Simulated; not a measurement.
# The (211) face of bcc Ta (12-atom slab): surface electronic structure, part 2 of 3

Wanted: the bands by layer, the work function or ionisation potential, and valence spectra of the (211) face of bcc Ta (12-atom slab).

DFT, PBEsol, plane-wave PAW, default files, scalar-relativistic (the session's first sound run).

So far, work function, upper face (eV): step 3 (relaxing the atoms) 4.03.

## Step 4: Layer-resolved bands, DOS and potential

This is the main run. States are solved along the surface zone's path and weighed by where they lie along the normal, since photoemission sees the top layers.

Contents of input.yaml:

```yaml
crystal:
  lattice:
    - [5.4766761838, 0.0, 0.0]
    - [-6.970315143, 2.4391022067, 0.0]
    - [0.0, 0.0, 28.8309092157]
  atoms:
    - { symbol: Ta, position: [0.1349789834, 0.1349789834, 0.7477548009] }
    - { symbol: Ta, position: [0.7325137832, 0.2325137832, 0.7086679508] }
    - { symbol: Ta, position: [0.4224802795, 0.4224802795, 0.6615799423] }
    - { symbol: Ta, position: [0.0852048824, 0.5852048824, 0.615452082] }
    - { symbol: Ta, position: [0.75, 0.75, 0.570146824] }
    - { symbol: Ta, position: [0.416666667, 0.916666667, 0.523382275] }
    - { symbol: Ta, position: [0.083333333, 0.083333333, 0.476617725] }
    - { symbol: Ta, position: [0.75, 0.25, 0.429853176] }
    - { symbol: Ta, position: [0.4147951176, 0.4147951176, 0.384547918] }
    - { symbol: Ta, position: [0.0775197205, 0.5775197205, 0.3384200577] }
    - { symbol: Ta, position: [0.7674862168, 0.7674862168, 0.2913320492] }
    - { symbol: Ta, position: [0.3650210166, 0.8650210166, 0.2522451991] }
kpoints:
  mp_grid: { grid: [20, 20, 1] }
scf:
  occupations: { method: fermi_dirac, width: 0.05 }
  n_extra_bands: 13
hamiltonian:
  xc: pbesol
  pseudopotentials: { kind: paw }
output:
  forces: true
  write_potential: true
  volumetric_format: []
  dos:
    projected: true
    de: 0.05
    e_range: [-30, 12]
    method: { smearing: { sigma: 0.15, scheme: gaussian } }
  eigenstates:
    kpoints:
      - [0.5, 0.0, 0.0]
      - [0.45, 0.0, 0.0]
      - [0.4, 0.0, 0.0]
      - [0.35, 0.0, 0.0]
      - [0.3, 0.0, 0.0]
      - [0.25, 0.0, 0.0]
      # [... 28 more points ...]
      - [0.25, -0.25, 0.0]
      - [0.375, -0.375, 0.0]
    e_range: [-8.0, 4.0]
    unfold:
      supercell_matrix: [[1, 0, 0], [0, 1, 0], [0, 0, 1]]
      layers:
        axis: 3
        edges: [0.113505, 0.314876, 0.437368, 0.562632, 0.685123, 0.886494]
```

Launch:

```
$ dft run input.yaml --threads 4 --pin off --max-ram 14336MiB --backend cpu --events-out ev --progress --plain --runs-dir out
```

It took 99 s on 4 threads of Arm Neoverse V2, shared host; peak memory 2.8 GiB; 6.5 min of CPU time.

Numbers from this step:

```yaml
free_energy: -117673.1061 eV
energy_at_zero_smearing: -117673.0366 eV
smearing_term_ts: 0.1388 eV
fermi_energy: 8.713 eV
share_of_occupied_states_in_no_projected_shell: 0.016 of the occupied states in the window
dos_at_the_fermi_level: 16.84 states/eV/cell
work_function_upper_face: 4.037 eV
work_function_lower_face: 4.037 eV
```

A(k,E), total over k along the path and E. Zero: Fermi level.

Ten even steps from '_' (0.0 eV⁻¹) to '@' (12.7 eV⁻¹), each cell a mean:
```
____::::::--::--::----::----..------..::----::::----..::::::
......::::::::....::--::::..::..--..____..::----::::..::::..
::--..::--::--====--::::--::::----::::------::::--====--::::
::::--======++####++----==--::==::..--::::==++--==**##**==::
..::==****####****%%####++++##%%**==::::++++++##%%##**%%%%++
--==**##**@@@@##**##@@++--##@@@@@@**--++====**%%@@##******@@
::==**++@@##****##****++==**##****%%**==++++********##++**%%
**##**##%%##++**##**++****++##******%%##**######++**######**
@@**++**++==++====++++****++====++****++++****++++==========
==--::==__________::==--==::__..--====--::==++::..__________
==--++==::..::::----==****::__..======::::++==------::..____
******==++==--------==++++::__====++==****++==++--------..__
++**==--====--::::::..--::....--::..==####----==--::::--::__
==--::::----::::::....::----++--....::====----..::::::--==--
....::::--....::::..__::::++++......--____..........::::==##
______..__..________....__::--____..__________....______::--
__________............____::........______________........--
____________..______..____........______________..______....
______________..__..________......________________..__....__
____________..____..________________________________..__..__
____________......________________________________......____
______________....________________________________......____
```
Columns: k along the path (Å⁻¹) from 0 to 6.68 (not evenly spaced); rows upwards: E (eV) from -7.7 to 2.03.

A(k,E), top over k along the path and E. Zero: Fermi level.

Values in eV⁻¹, 12 rows by 16 columns, each cell a mean:
```
0.27 0.71 0.58 0.95 0.83 1.01 1.02 0.88 1.00 0.60 0.45 0.90 0.76 0.98 0.78 0.82
1.08 0.95 0.88 1.24 1.21 0.86 1.02 0.56 0.96 0.59 1.10 1.20 0.86 1.19 1.35 0.67
0.54 1.46 2.23 1.98 1.85 2.00 1.38 1.55 2.00 1.08 0.75 1.32 2.19 1.99 1.73 1.61
0.69 1.24 1.53 1.33 1.42 1.42 1.07 1.64 1.53 1.58 0.92 1.15 1.45 1.33 1.32 1.65
2.05 1.57 1.41 1.17 1.03 1.30 1.31 1.21 1.24 1.53 1.71 1.46 1.37 1.13 1.10 1.25
0.98 0.90 0.62 0.35 0.36 1.00 1.03 0.28 0.62 1.13 0.79 0.88 0.85 0.46 0.21 0.09
1.10 0.97 0.93 0.86 0.71 0.58 0.97 0.25 0.73 0.67 1.21 1.04 0.79 0.73 0.72 0.21
0.62 0.48 0.59 0.46 0.47 0.30 0.50 1.08 0.42 0.38 0.57 0.49 0.40 0.42 0.56 1.06
0.05 0.09 0.17 0.29 0.18 0.28 0.07 0.69 0.33 0.28 0.05 0.04 0.22 0.22 0.24 0.71
0.02 0.02 0.05 0.26 0.24 0.19 0.02 0.21 0.28 0.10 0.02 0.01 0.10 0.26 0.28 0.30
0.01 0.01 0.01 0.19 0.28 0.12 0.01 0.03 0.09 0.02 0.01 0.01 0.02 0.24 0.27 0.09
0.01 0.01 0.01 0.09 0.24 0.02 0.01 0.01 0.01 0.01 0.01 0.01 0.01 0.16 0.20 0.02
```
Columns: k along the path (Å⁻¹) from 0 to 6.68 (not evenly spaced); rows upwards: E (eV) from -7.7 to 2.03.

A(k,E), middle over k along the path and E. Zero: Fermi level.

Ten even steps from '0' (0.01 eV⁻¹) to '9' (3.30 eV⁻¹), each cell a mean:
```
001222100111210222112222110100
101221100121100011000122110100
110121134211222122111111135222
111223355422321320221222355531
124335644665435663125534654673
346758975575378965254357876769
345586556555357557745455556457
665687466655545565664677556765
643532333444642343434554433222
222300000132320023211341100000
335411133336510134522432233100
765353222244420335477535222210
453233211213210221355233311210
332223211112214301143221211131
211131122101265101301221012237
000100000011013001000001100022
000001000000011111000001000012
000000100010011000000000100001
000000010100001110000000010110
000000001100000000000000001000
000000100000000000000000000000
000000011000000000000000011100
```
Columns: k along the path (Å⁻¹) from 0 to 6.68 (not evenly spaced); rows upwards: E (eV) from -7.7 to 2.03.

Peaks of A(k,E) at the labelled points: for each region the eleven nearest the zero at most, each over 6 % of that point's highest, and the highest may be left out; weight and spread sum the levels within three half widths or 0.3 eV, so near peaks share levels. Peaks of the spectral function, the first 40 of 155 rows:

```tsv
point	weight on	E (eV)	A (1/eV)	weight near the peak	rms spread of levels (eV)
(½,0)	total	-2.1	6.998	3	0.167
(½,0)	total	-2.02	7.276	3	0.134
(½,0)	total	-1.54	25.86	10	0.117
(½,0)	total	-0.84	5.132	2	0.132
(½,0)	total	-0.58	5.061	2	0.132
(½,0)	total	-0.2	8.325	2	0.01
(½,0)	total	0.56	5.074	2	0.089
(½,0)	total	0.72	5.292	3	0.174
(½,0)	total	0.96	4.781	2	0.123
(½,0)	total	1.36	4.415	1	0
(½,0)	top	-2.1	2.136	0.883	0.148
(½,0)	top	-2.02	2.196	0.828	0.111
(½,0)	top	-1.58	4.994	1.792	0.118
(½,0)	top	-1.32	1.594	1.66	0.101
(½,0)	top	-0.84	0.683	0.228	0.131
(½,0)	top	-0.58	0.594	0.228	0.131
(½,0)	top	-0.2	1.486	0.357	0.01
(½,0)	top	0.56	1.519	0.539	0.088
(½,0)	top	0.72	1.274	0.913	0.185
(½,0)	top	0.98	1.66	0.592	0.118
(½,0)	top	1.36	0.779	0.165	0
(½,0)	middle	-2.4	1.088	0.65	0.161
(½,0)	middle	-2	1.017	0.424	0.126
(½,0)	middle	-1.78	1.6	1.146	0.169
(½,0)	middle	-1.5	6.152	2.116	0.115
(½,0)	middle	-0.84	1.587	0.67	0.132
(½,0)	middle	-0.58	1.628	0.67	0.132
(½,0)	middle	-0.2	1.708	0.406	0.01
(½,0)	middle	0.56	0.896	0.346	0.089
(½,0)	middle	0.72	0.858	0.385	0.132
(½,0)	middle	1.36	1.117	0.267	0
Γ	total	-1.44	14.57	6	0.085
Γ	total	-0.78	11.97	7	0.175
Γ	total	-0.6	8.89	5	0.133
Γ	total	-0.3	10.23	4	0.157
Γ	total	0	8.662	6	0.216
Γ	total	0.3	10.52	5	0.164
Γ	total	0.52	8.023	6	0.173
Γ	total	0.68	13.73	5	0.149
Γ	total	1	8.47	2	0.026
```

The DOS has structure finer than the step of the table below, so its rows give means over 0.5 eV, whole bins alone (the curve runs from -9.62 to 1.77 eV). Peaks (eV: height): total -2.92: 12.2, -1.43: 22.4, -0.33: 19.1; Ta 5d -2.92: 10.3, -1.43: 21.5; Ta 6s -4.33: 2.88, -0.23: 1.61; Ta 6p* -2.92: 0.273, 0.28: 1.03, 0.97: 1.04.

* holds the states left over by the projection beside any projected weight of its own. Table of DOS by E, zero at the Fermi level; means over each step; values in states/eV/cell:

```tsv
E (eV)	total	Ta 5d	Ta 6s	Ta 6p*
-8.5	0	0	0	0
-8.0	0.0488	6.3e-5	0.0484	3.1e-4
-7.5	0.392	0.00187	0.386	0.00472
-7.0	0.733	0.0110	0.707	0.0149
-6.5	1.01	0.0380	0.942	0.0278
-6.0	1.35	0.0952	1.21	0.0434
-5.5	1.80	0.236	1.51	0.0627
-5.0	2.41	0.533	1.79	0.0829
-4.5	4.75	2.20	2.43	0.120
-4.0	7.60	4.79	2.65	0.156
-3.5	9.57	7.15	2.22	0.196
-3.0	11.5	9.58	1.67	0.252
-2.5	7.79	6.74	0.871	0.181
-2.0	7.86	7.15	0.505	0.202
-1.5	19.7	18.8	0.452	0.490
-1.0	16.4	15.2	0.654	0.551
-0.5	17.8	15.7	1.26	0.866
0.0	16.6	14.2	1.41	1.02
0.5	10.4	8.46	0.946	0.985
1.0	6.99	5.39	0.680	0.912
1.5	5.74	4.74	0.367	0.630
```

This run's widths, added to any smearing of the DOS itself: Gaussian 0.15 eV, Lorentzian 0.05 eV plus 0.03 an eV of depth. Table of intensity by binding energy, zero at the Fermi level; values in % of the maximum within 13 eV:

```tsv
binding energy (eV)	21.2 eV	60 eV	400 eV	1486.7 eV	5414.7 eV
-1.0	0.729	0.748	0.747	0.738	0.756
-0.5	1.57	1.62	1.60	1.58	1.62
0.0	42.0	44.7	42.7	41.9	42.7
0.5	79.5	81.3	80.7	79.9	81.2
1.0	76.2	76.8	76.6	76.3	76.8
1.5	97.7	98.4	97.7	97.5	97.5
2.0	38.3	42.3	38.7	37.7	38.0
2.5	35.2	35.2	36.3	35.9	36.9
3.0	47.4	46.0	49.4	49.1	51.2
3.5	35.3	35.2	38.1	37.2	40.0
4.0	23.7	23.5	27.1	26.1	29.5
4.5	11.3	11.0	14.4	13.5	16.7
5.0	3.75	3.87	6.15	5.38	7.82
5.5	1.85	2.01	3.86	3.21	5.26
6.0	0.955	1.09	2.56	2.03	3.67
6.5	0.540	0.652	1.79	1.38	2.66
7.0	0.321	0.402	1.25	0.948	1.90
7.5	0.211	0.253	0.727	0.564	1.11
8.0	0.153	0.164	0.293	0.249	0.396
8.5	0.123	0.127	0.173	0.157	0.208
9.0	0.102	0.105	0.132	0.123	0.154
9.5	0.0868	0.0884	0.108	0.101	0.123
```

Maxima picked by a test of local sharpness, so broad peaks and shoulders can be missing; peaks within 0.45 eV of a curve's cut are left out. Valence peaks, by row:

```tsv
photon energy (eV)	binding energy (eV)	height (% of the maximum within 13 eV)	main shell	its share (%)
21.2	2.95	47.87	Ta 5d	99.8
21.2	1.45	100	Ta 5d	99.87
21.2	0.75	79	Ta 5d	99.77
21.2	0.3	82.69	Ta 5d	99.7
60	2.95	46.35	Ta 5d	99.34
60	1.45	100	Ta 5d	99.83
60	0.75	80.79	Ta 5d	99.66
60	0.3	85.12	Ta 5d	99.55
400	2.95	49.82	Ta 5d	95.22
400	1.45	100	Ta 5d	99.08
400	0.75	79.8	Ta 5d	97.92
400	0.3	84.23	Ta 5d	97.02
1487	2.95	49.53	Ta 5d	96.75
1487	1.45	100	Ta 5d	99.36
1487	0.75	79.19	Ta 5d	98.55
1487	0.3	83.28	Ta 5d	97.88
5415	2.95	51.54	Ta 5d	92.35
5415	1.45	100	Ta 5d	98.5
5415	0.3	84.94	Ta 5d	95
```

The planar mean, electrostatic potential oscillates, so the rows of the table below give means over windows of 1.3 Å about each position, cut where the curve ends. Its maxima inside the range that stand out by 2 % of the span (Å: eV): 9.1: -8.79, 10.4: -9.16, 11.7: -9.47, 13.1: -8.87, 14.4: -8.85, 15.7: -8.87, 17.2: -9.47, 18.5: -9.16, 19.7: -8.79. Its minima: 7.5: -12.4, 9.8: -11.1, 11.1: -11.3, 12.4: -11.2, 13.7: -11.0, 15.1: -11.0, 16.4: -11.2, 17.7: -11.3, 19.0: -11.1, 21.3: -12.4.

From the Fermi level. The planar mean, electrostatic potential by z; means over each step:

```tsv
z (Å)	planar mean, electrostatic potential (eV)
0.65	4.04
1.95	4.04
3.25	4.03
4.55	3.94
5.85	2.06
7.15	-9.31
8.45	-11.1
9.75	-10.1
11.05	-10.3
12.35	-10.2
13.65	-9.96
14.95	-9.96
16.25	-10.1
17.55	-10.3
18.85	-10.1
20.15	-10.5
21.45	-10.8
22.75	0.772
24.05	3.86
25.35	4.03
26.65	4.04
27.95	4.04
```

Shapes are the site's partial DOS without matrix elements, which overweights lines from ligand s bands. Intensity, Ta L-beta5 against emission energy less the core level's binding energy, zero at the Fermi level; read off at these points:

```tsv
emission energy less the core level's binding energy (eV)	intensity, Ta L-beta5 (% of the unpolarised maximum)
-9.50	12.0
-9.25	12.7
-9.00	13.6
-8.75	14.6
-8.50	15.6
-8.25	16.8
-8.00	18.0
-7.75	19.5
-7.50	21.0
-7.25	22.8
-7.00	24.7
-6.75	26.9
-6.50	29.3
-6.25	32.0
-6.00	34.9
-5.75	38.1
-5.50	41.7
-5.25	45.5
-5.00	49.6
-4.75	54.0
-4.50	58.5
-4.25	63.2
-4.00	68.0
-3.75	72.7
-3.50	77.3
-3.25	81.7
-3.00	85.9
-2.75	89.7
-2.50	93.1
-2.25	95.9
-2.00	98.1
-1.75	99.5
-1.50	100.0
-1.25	99.5
-1.00	97.9
-0.75	95.3
-0.50	91.7
-0.25	87.2
0.00	82.1
0.25	76.5
0.50	70.8
0.75	65.0
1.00	59.4
1.25	54.1
```

The spectra weight each projected shell by its atomic cross section (Dirac–Hartree–Slater) and angular factor, for linear light with the analyser at 54.7° from the polarisation. Broadening, on top of any smearing of the DOS itself: a Gaussian of 0.15 eV and a Lorentzian of 0.05 eV plus 0.03 times the binding energy (full widths), Fermi edge at 300 K. Each atom is damped by exp[−depth/(λ cos θ)], θ = 30° from the normal, λ from the universal curve. The files freeze Ta 4f, so the spectra stop above those lines. Curves are cut 10 eV under the photon energy, above any shell that the free atom's threshold puts out of reach, or at the lower edge of the window: 9.7 eV at 21.2 eV, 9.7 eV at 60 eV, 9.7 eV at 400 eV, 9.7 eV at 1486.7 eV and 9.7 eV at 5414.7 eV. A star in tables and legends marks shells that hold the states left over by the projection (1.6 % of the filled ones), a stand-in for orbitals that the files don't project on. Dipole terms alone, which is rough above 3 keV; no background, satellites or final-state effects.

How the area divides among the shells (%):

```tsv
shell	21.2 eV	60 eV	400 eV	1486.7 eV	5414.7 eV
Ta 6s	0.1	0.6	5.4	3.7	8.7
Ta 5d	99.7	99.2	94.3	96.0	90.8
```

Cross sections used, in Mb an electron:

```tsv
shell	21.2 eV	60 eV	400 eV	1486.7 eV	5414.7 eV
Ta 6s	0.025	0.013	0.0016	2.3e-4	2.4e-5
Ta 5d	5.2	0.43	0.0060	0.0012	5.2e-5
```

Regions along c: top from 19.8 to 25.6 Å, middle from 12.6 to 16.2 Å.

States with weight above 0.08 nearest the zero at (0,½) of the zone, within the window kept, -7.8 to 2.1 eV (levels that the program groups as degenerate share a row):

```tsv
E (eV)	weight, total	weight, top	weight, middle
-1.68	2.00	0.36	0.57
-1.52	2.00	0.17	0.61
-1.14	2.00	0.28	0.29
-0.86	2.00	0.41	0.45
-0.34	2.00	0.25	0.66
-0.05	2.00	0.24	0.45
0.15	2.00	0.62	0.27
0.60	2.00	0.31	0.47
0.74	2.00	0.40	0.52
1.39	2.00	0.71	0.16
```

States with weight above 0.08 nearest the zero at (½,½) of the zone, within the window kept, -7.8 to 2.1 eV (levels that the program groups as degenerate share a row):

```tsv
E (eV)	weight, total	weight, top	weight, middle
-1.31	2.00	0.30	0.33
-1.01	2.00	0.35	0.52
-0.71	2.00	0.46	0.21
-0.66	2.00	0.40	0.32
-0.55	2.00	0.12	1.05
-0.40	2.00	0.24	0.58
-0.35	2.00	0.46	0.31
-0.11	2.00	0.48	0.29
0.29	2.00	0.44	0.31
1.08	2.00	0.32	0.50
```

The largest force component on a free atom is 0.012 eV/Å, so the atoms are at rest for these settings too. At the Fermi level the DOS is 16.84 states/eV a cell, and on the broadened curves Ta 5d holds 86 % of the total there.

## Step 5: With spin–orbit coupling

This step: DFT, PBEsol, plane-wave PAW, default files, with spin-orbit coupling.

Spin–orbit coupling splits and shifts levels of heavy atoms, so the bands are solved again with spinors.

Edit input.yaml of step 4 so:

```diff
@@ -20,8 +20,13 @@
   mp_grid: { grid: [20, 20, 1] }
+  band_path:
+    path:
+      - [[0.5, 0.0, 0.0], [0.0, 0.0, 0.0], [0.0, 0.5, 0.0]]
+      - [[0.5, 0.5, 0.0], [0.0, 0.0, 0.0], [0.5, -0.5, 0.0]]
+    npoints: 15
 scf:
   occupations: { method: fermi_dirac, width: 0.05 }
-  n_extra_bands: 13
+  n_extra_bands: 26
 hamiltonian:
   xc: pbesol
-  pseudopotentials: { kind: paw }
+  pseudopotentials: { kind: paw_fr }
 output:
@@ -30,23 +35,5 @@
   volumetric_format: []
-  dos:
-    projected: true
-    de: 0.05
-    e_range: [-30, 12]
-    method: { smearing: { sigma: 0.15, scheme: gaussian } }
-  eigenstates:
-    kpoints:
-      - [0.5, 0.0, 0.0]
-      - [0.45, 0.0, 0.0]
-      - [0.4, 0.0, 0.0]
-      - [0.35, 0.0, 0.0]
-      - [0.3, 0.0, 0.0]
-      - [0.25, 0.0, 0.0]
-      # [... 28 more points ...]
-      - [0.25, -0.25, 0.0]
-      - [0.375, -0.375, 0.0]
-    e_range: [-8.0, 4.0]
-    unfold:
-      supercell_matrix: [[1, 0, 0], [0, 1, 0], [0, 0, 1]]
-      layers:
-        axis: 3
-        edges: [0.113505, 0.314876, 0.437368, 0.562632, 0.685123, 0.886494]
+  fatbands: true
+magnetization:
+  noncollinear: true
+  spin_orbit: true
```

The job ended after 33 min (4 threads; peak memory 11 GiB).

This step gave:

```
free energy               : -117938.4366 eV
energy at zero smearing   : -117938.3656 eV
smearing term TS          : 0.1421 eV
Fermi energy              : 8.684 eV
work function, upper face : 4.062 eV
work function, lower face : 4.062 eV
```

The electronic bands at the labelled points (eV, zero at the Fermi level; # counts the bands kept):

```tsv
point	#55	#56	#57	#58	#59	#60	#61	#62
(½,0)	-0.57	-0.57	-0.20	-0.20	-0.18	-0.18	0.53	0.53
0.47 of the way	-0.48	-0.48	-0.34	-0.34	-0.26	-0.26	-0.04	-0.04
Γ	-0.06	-0.06	0.01	0.01	0.18	0.18	0.27	0.27
0.53 of the way	-0.29	-0.29	-0.20	-0.20	-0.15	-0.15	-0.12	-0.12
(0,½)	-0.05	-0.05	0.15	0.15	0.15	0.15	0.57	0.57
jump to (½,½)	-0.39	-0.39	-0.34	-0.34	-0.34	-0.34	-0.11	-0.11
0.47 of the way	-0.25	-0.25	-0.17	-0.17	-0.01	-0.01	0.24	0.24
Γ	-0.06	-0.06	0.01	0.01	0.18	0.18	0.27	0.27
0.47 of the way	0.04	0.04	0.07	0.07	0.16	0.16	0.22	0.22
(½,−½)	-0.39	-0.39	-0.34	-0.34	-0.34	-0.34	-0.11	-0.11
```

Side by side:

```tsv
quantity	this run	base run	difference
work function, upper face (eV)	4.0623	4.0371	0.0252
work function, lower face (eV)	4.0623	4.0371	0.0252
```

Of the bands kept, 12 cross the Fermi level on this path (spinor bands, one electron each).

(Continued in part 3 of 3.)

[Logs are printed without paths, hosts, clocks, repeated set-up lines and the standing remarks that a program may print on its own settings, such as how far it seeks lower states.]

[Hosts, paths, dates, database ids (printed as entryN), source tags and the programs' standing remarks are cut or masked in the printed files.]

[Maps of the electrostatic potential energy from the program leave out the sawtooth potential of an applied field or a dipole correction, so their vacuum need not be flat; work functions include it.]
